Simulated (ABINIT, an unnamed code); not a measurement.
# SrGaSiH (P3m1): G0W0 with ABINIT, start to end, part 3 of 3

How does a plane-wave GW calculation on SrGaSiH (P3m1) run from the first input to the gap?

ABINIT 10.8.3; LDA and many-body steps on it, plane waves. Known limits of the many-body steps: not at the basis limit; mesh may overstate the screening; no spin-orbit coupling; coarse k mesh.

So far. Step 3 (Bands along the symmetry lines): The gap is 0.324 eV, as in the run before at this level. Step 4 (Empty states on the mesh, 3×3×2 mesh, 155 bands): On this mesh the gap is 0.667 eV. The earlier step found 0.324 eV, so this mesh misses an edge.

### Step 5. Screening, 3×3×2 mesh, 141 bands, screening to 176.9 eV

The RPA dielectric matrix is built and inverted for each q.

This step: RPA screening on LDA, plane waves, norm-conserving pseudopotentials.

The input, run.abi:

```
acell 3*1.0 Angstrom
rprim 
  4.188100000006 -0.000000000001 0.000000000000
  -2.094050000002 3.627000993595 0.000000000000
  0.000000000000 0.000000000000 5.002500000000
ntypat 4
znucl 38 31 14 1
natom 4
typat 1 2 3 4
xred 
  0.000000000000 0.000000000000 0.000000000000
  0.666666666667 0.333333333333 0.549400000000
  0.333333333333 0.666666666667 0.444400000000
  0.666666666667 0.333333333333 0.903100000000
pp_dirpath "pseudos"
pseudos "Sr.upf, Ga.upf, Si.upf, H.upf"
ecut 45
ngkpt 3 3 2
nshiftk 1
shiftk 0 0 0
kptopt 1
chksymbreak 0
istwfk *1
occopt 1
irdwfk 1
optdriver 3
nband 141
ecuteps 6.5
inclvkb 2
awtr 1
symchi 1
indata_prefix "in"
outdata_prefix "out"
tmpdata_prefix "tmp"
```

Command:

```sh
> OMP_NUM_THREADS=1 mpirun -n 4 abinit run.abi > log
```

Numbers of over 12 decimals in the logs are rounded to 6 here.

The program printed:

```text
.Version 10.8.3 of ABINIT. v10.8.2 released Aug 2026.

 Symmetries : space group P3 m 1 (#156); Bravais hP (primitive hexag.)
[... echo of the input left out ...]
== DATASET  1 ==================================================================
-   mpi_nproc: 4, omp_nthreads: 1 (-1 if OMP is not activated)

--- !DatasetInfo
iteration_state: {dtset: 1, }
dimensions: {natom: 4, nkpt: 6, mband: 141, nsppol: 1, nspinor: 1, nspden: 1, mpw: 7415, }
cutoff_energies: {ecut:  45.0, pawecutdg:  -1.0, }
electrons: {nelect:   3.60000000E+01, charge:   0.00000000E+00, occopt:   1.00000000E+00, tsmear:   1.00000000E-02, }

 SCREENING: Calculation of the susceptibility and dielectric matrices

 Based on a program developped by R.W. Godby, V. Olevano, G. Onida, and L. Reining.
 Incorporated in ABINIT by V. Olevano, G.-M. Rignanese, and M. Torrent.
.Using double precision arithmetic ; gwpc =  8

[... cell and pseudopotentials left out ...]
--------------------------------------------------------------------------------

 ==== K-mesh for the wavefunctions ====
 Number of points in the irreducible wedge :     6
[... list of points left out ...]
 Together with  6 symmetry operations and time-reversal symmetry
 yields    18 points in the full Brillouin Zone.

 ==== Q-mesh for the screening function ====
 Number of points in the irreducible wedge :     6
[... list of points left out ...]
 Together with  6 symmetry operations and time-reversal symmetry
 yields    18 points in the full Brillouin Zone.

 setmesh: FFT mesh size selected  =    30x   30x   40
          total number of points  =        36000

 vcoul_init : cutoff-mode = AUXILIARY_FUNCTION
 q-points for optical limit:   1
     1)      0.000010    0.000020    0.000030

- screening: taking advantage of time-reversal symmetry
- Maximum band index for partially occupied states nbvw = 18
- Remaining bands to be divided among processors   nbcw = 123
- Number of bands treated by each node ~30

 Number of electrons calculated from density =   36.0000; Expected =   36.0000
 average of density, n =  0.070203
 r_s =    1.5038
 omega_plasma =   25.5583 [eV]

 calculating chi0 at frequencies [eV] :
  1    0.000000E+00    0.000000E+00
  2    0.000000E+00    2.555834E+01

--------------------------------------------------------------------------------
  q-point number  1        q = ( 0.000000, 0.000000, 0.000000) [r.l.u.]
--------------------------------------------------------------------------------
[... chi0 elements left out ...]
 For q-point:  0.000010 0.000020 0.000030
  dielectric constant =  41.5760
  dielectric constant without local fields =  45.9069

  Average fulfillment of the sum rule on Im[epsilon] for q-point    1 :     53.06  [%]
[... wings left out ...]
  q-point number  2        q = ( 0.333333, 0.000000, 0.000000) [r.l.u.]
--------------------------------------------------------------------------------
[... chi0 elements left out ...]
  Average fulfillment of the sum rule on Im[epsilon] for q-point    2 :     56.63  [%]

 [... 4 further q-points ...]
```

Numbers from this step:

* ε∞ with local fields, on this mesh, along the program's q direction: 41.58
* the same without local fields: 45.91
* plasma frequency: 25.56 eV
* plane waves in the screening matrix: 425

Local fields lower ε∞ by 9 %. On a Γ-centred mesh this coarse the value itself is usually too large, while a short band sum pulls it down.

### Step 6. Self-energy, 3×3×2 mesh, 141 bands, screening to 176.9 eV

The self-energy is evaluated for the states that the input lists, and the levels follow from it, in one-shot runs by the linearised quasiparticle equation.

This step: G0W0 on LDA, plane waves, norm-conserving pseudopotentials.

run.abi, as its differences from that of step 5:

```diff
@@ -25,8 +25,19 @@
 irdwfk 1
-optdriver 3
+optdriver 4
 nband 141
+gwcalctyp 0
+ecutsigx 45
+symsigma 1
+nkptgw 3
+kptgw 
+  0.0000000000 0.0000000000 0.5000000000
+  0.3333333333 0.3333333333 0.0000000000
+  0.0000000000 0.0000000000 0.0000000000
+bdgw 
+  16 21
+  17 20
+  17 21
 ecuteps 6.5
-inclvkb 2
-awtr 1
-symchi 1
+irdscr 1
+ppmodel 1
 indata_prefix "in"
```

The program printed:

```text
.Version 10.8.3 of ABINIT. v10.8.2 released Aug 2026.

 Symmetries : space group P3 m 1 (#156); Bravais hP (primitive hexag.)
[... echo of the input left out ...]
== DATASET  1 ==================================================================
-   mpi_nproc: 4, omp_nthreads: 1 (-1 if OMP is not activated)

--- !DatasetInfo
iteration_state: {dtset: 1, }
dimensions: {natom: 4, nkpt: 6, mband: 141, nsppol: 1, nspinor: 1, nspden: 1, mpw: 7415, }
cutoff_energies: {ecut:  45.0, pawecutdg:  -1.0, }
electrons: {nelect:   3.60000000E+01, charge:   0.00000000E+00, occopt:   1.00000000E+00, tsmear:   1.00000000E-02, }

 SIGMA: Calculation of the GW corrections

 Based on a program developped by R.W. Godby, V. Olevano, G. Onida, and L. Reining.
 Incorporated in ABINIT by V. Olevano, G.-M. Rignanese, and M. Torrent.
.Using double precision arithmetic ; gwpc =  8

[... cell and pseudopotentials left out ...]
--------------------------------------------------------------------------------

 ==== K-mesh for the wavefunctions ====
 Number of points in the irreducible wedge :     6
[... list of points left out ...]
 Together with  6 symmetry operations and time-reversal symmetry
 yields    18 points in the full Brillouin Zone.

 ==== Q-mesh for screening function ====
 Number of points in the irreducible wedge :     6
[... list of points left out ...]
 Together with  6 symmetry operations and time-reversal symmetry
 yields    18 points in the full Brillouin Zone.

 vcoul_init : cutoff-mode = AUXILIARY_FUNCTION
 q-points for optical limit:   1
     1)      0.000010    0.000020    0.000030
 setmesh: FFT mesh size selected  =    45x   45x   60
          total number of points  =       121500

 Number of electrons calculated from density =   36.0000; Expected =   36.0000
 average of density, n =  0.070203
 r_s =    1.5038
 omega_plasma =   25.5583 [eV]

 === KS Band Gaps ===
  >>>> For spin  1
   Minimum direct gap =   0.8800 [eV], located at k-point      :   0.0000  0.0000  0.5000
   Fundamental gap    =   0.6674 [eV], Top of valence bands at :   0.0000  0.0000  0.5000
                                       Bottom of conduction at :   0.3333  0.3333  0.0000
 SIGMA fundamental parameters:
 PLASMON POLE MODEL  1
 number of plane-waves for SigmaX                 7415
 number of plane-waves for SigmaC and W            425
 number of plane-waves for wavefunctions          7415
 number of bands                                   141
 number of independent spin polarizations            1
 number of spinorial components                      1
 number of k-points in IBZ                           6
 number of q-points in IBZ                           6
 number of symmetry operations                       6
 number of k-points in BZ                           18
 number of q-points in BZ                           18
 number of frequencies for dSigma/dE                 9
 frequency step for dSigma/dE [eV]                0.25
 number of omega for Sigma on real axis              0
 max omega for Sigma on real axis  [eV]           0.00
 zcut for avoiding poles [eV]                     0.10

 EPSILON^-1 parameters (SCR file):
 dimension of the eps^-1 matrix on file            425
 dimension of the eps^-1 matrix used               425
 number of plane-waves for wavefunctions          7415
 number of bands                                   141
 number of q-points in IBZ                           6
 number of frequencies                               2
 number of real frequencies                          1
 number of imag frequencies                          1

 matrix elements of self-energy operator (all in [eV])

 Perturbative Calculation

--- !SelfEnergy_ee
iteration_state: {dtset: 1, }
kpoint     : [   0.000,    0.000,    0.500, ]
spin       : 1
KS_gap     :    0.880
QP_gap     :    1.692
Delta_QP_KS:    0.812
data: !SigmaeeData |
     Band     E0 <VxcDFT>   SigX SigC(E0)      Z dSigC/dE  Sig(E)    E-E0       E
       16   5.890 -11.718 -13.136   1.038   0.774  -0.292 -12.012  -0.294   5.596
       17   5.890 -11.718 -13.136   1.038   0.774  -0.292 -12.012  -0.294   5.596
       18   6.154 -10.795 -12.022   0.711   0.773  -0.293 -11.194  -0.399   5.755
       19   7.034 -12.260  -7.595  -4.131   0.775  -0.290 -11.847   0.413   7.447
       20   7.826 -10.740  -6.174  -4.038   0.788  -0.270 -10.324   0.416   8.243
       21   7.826 -10.740  -6.174  -4.038   0.788  -0.270 -10.324   0.416   8.243

--- !SelfEnergy_ee
iteration_state: {dtset: 1, }
kpoint     : [   0.333,    0.333,    0.000, ]
spin       : 1
KS_gap     :    1.565
QP_gap     :    2.151
Delta_QP_KS:    0.586
data: !SigmaeeData |
     Band     E0 <VxcDFT>   SigX SigC(E0)      Z dSigC/dE  Sig(E)    E-E0       E
       17   3.162 -11.880 -14.458   2.117   0.764  -0.309 -12.232  -0.352   2.810
       18   5.256 -10.138 -11.350   0.806   0.772  -0.295 -10.452  -0.314   4.942
       19   6.821 -10.401  -6.437  -3.620   0.791  -0.265 -10.129   0.272   7.093
       20   8.604  -9.454  -4.755  -4.394   0.793  -0.261  -9.212   0.242   8.846

--- !SelfEnergy_ee
iteration_state: {dtset: 1, }
kpoint     : [   0.000,    0.000,    0.000, ]
spin       : 1
KS_gap     :    1.462
QP_gap     :    1.993
Delta_QP_KS:    0.530
data: !SigmaeeData |
     Band     E0 <VxcDFT>   SigX SigC(E0)      Z dSigC/dE  Sig(E)    E-E0       E
       17   5.443 -11.358 -12.692   1.033   0.776  -0.289 -11.592  -0.233   5.209
       18   5.443 -11.358 -12.692   1.033   0.776  -0.289 -11.592  -0.233   5.209
       19   6.905 -11.241  -6.919  -3.939   0.777  -0.286 -10.943   0.297   7.202
       20   9.244 -10.669  -6.003  -4.359   0.776  -0.289 -10.431   0.238   9.482
       21   9.244 -10.669  -6.003  -4.359   0.776  -0.289 -10.431   0.238   9.482

== END DATASET(S) ==============================================================
================================================================================

 -outvars: echo values of variables after computation  --------
           etotal      0.0000000000E+00
            nband         141
             nkpt           6
          spgroup         156
 [... the other variables as echoed above ...]

 Calculation completed.
```

Numbers from this step:

| Property | Result |
| --- | --- |
| G0W0 gap on the points computed | 1.338 eV |
| starting gap on the mesh | 0.6675 eV |
| k of the valence top | 0, 0, 0.5 |
| k of the conduction bottom | 0.3333, 0.3333, 0 |
| Z at the valence top | 0.773 |
| Z at the conduction bottom | 0.791 |
| least direct G0W0 gap on the computed points | 1.692 eV |

The gap on the mesh goes from 0.67 eV to 1.34 eV, a correction of +0.67 eV. The start differs from the 0.32 eV found before because the two sample other k points.

Limits: finite bands, cutoff and mesh; no spin-orbit coupling; coarse k mesh. v1 is the top filled band, c1 the lowest empty one. The levels before and after the correction (eV, zero at the valence-band top of each column):

|  | conduction bottom | valence top |
| --- | --- | --- |
| Kohn-Sham | 0.67 | 0.00 |
| G0W0 | 1.34 | 0.00 |

```
                        level  energy (eV)
Kohn-Sham     (0 0 0.5) v3-v2       -0.264
Kohn-Sham        (0 0 0.5) v1        0.000
Kohn-Sham        (0 0 0.5) c1        0.880
Kohn-Sham     (0 0 0.5) c2-c3        1.672
Kohn-Sham  (0.333 0.333 0) v2       -2.992
Kohn-Sham  (0.333 0.333 0) v1       -0.898
Kohn-Sham  (0.333 0.333 0) c1        0.667
Kohn-Sham  (0.333 0.333 0) c2        2.450
     G0W0     (0 0 0.5) v3-v2       -0.159
     G0W0        (0 0 0.5) v1        0.000
     G0W0        (0 0 0.5) c1        1.692
     G0W0     (0 0 0.5) c2-c3        2.488
     G0W0  (0.333 0.333 0) v2       -2.945
     G0W0  (0.333 0.333 0) v1       -0.813
     G0W0  (0.333 0.333 0) c1        1.338
     G0W0  (0.333 0.333 0) c2        3.091
```

### Step 8. Summary of results

- LDA gap: 0.32 eV, indirect
- G0W0 gap on the mesh: 1.34 eV
- G0W0 gap over the zone (rigid shift): 0.99 eV
- GW settings: 3×3×2 mesh, 141 bands, screening to 176.9 eV, Godby-Needs plasmon pole
- known limits: not at the basis limit; mesh may overstate the screening; no spin-orbit coupling; coarse k mesh

**Reading.** G0W0 moves the gap on the mesh from 0.67 eV to 1.34 eV (+0.67 eV), with Z of 0.77 and 0.79 at the edges. The mesh misses the band edges by 0.34 eV in all; a rigid shift gives 0.99 eV for the zone. Local fields lower the RPA ε∞ on this mesh from 45.91 to 41.58; a Γ-centred mesh this coarse tends to raise both, most where the direct gap is narrow, while a short band sum lowers them. Only 3 of the mesh's irreducible points were corrected, so a valley elsewhere could overtake. Bands and cutoff are finite, so the gap is not at the basis limit. The miss can reach some tenths of an eV and take either sign; the mesh is an error of its own. In the G0W0 run levels were corrected at 3 k points alone, so a gap called «on the mesh» is the least over those, and an edge elsewhere would be missed. A denser mesh or path gives a starting gap of 0.32 eV: the GW mesh misses a band edge, so its gaps are not the fundamental one. The 3×3×2 mesh is coarse for this cell, which bears on the long-range parts of exchange and screening. The RPA ε∞ on this mesh reaches over 25; with a narrow direct gap a coarse mesh can overstate it, and the correction is then too small. The many-body steps are scalar-relativistic: spin-orbit coupling is not in them.

[Paths, hosts, dates, memory and timing lines, banners, echoed tables and standing remarks are left out of the program output.]

[Logs are printed without paths, hosts, clocks, repeated set-up lines and the standing remarks that a program may print on its own settings, such as how far it seeks lower states.]

[Runs of the session that timed out or met a known fault of the program may be left out.]

[Hosts, paths, dates, database ids (printed as entryN), source tags and the programs' standing remarks are cut or masked in the printed files.]

[G0W0 gaps are taken among the corrected bands and points alone; a level outside them can change the order at an edge.]

[Where the unnamed code stands beside ABINIT at settings called matched, ABINIT's density can come from a denser mesh and the files from another edition; pairs whose starting gaps differed by over 0.03 eV were left out, so agreement reads better than it is.]
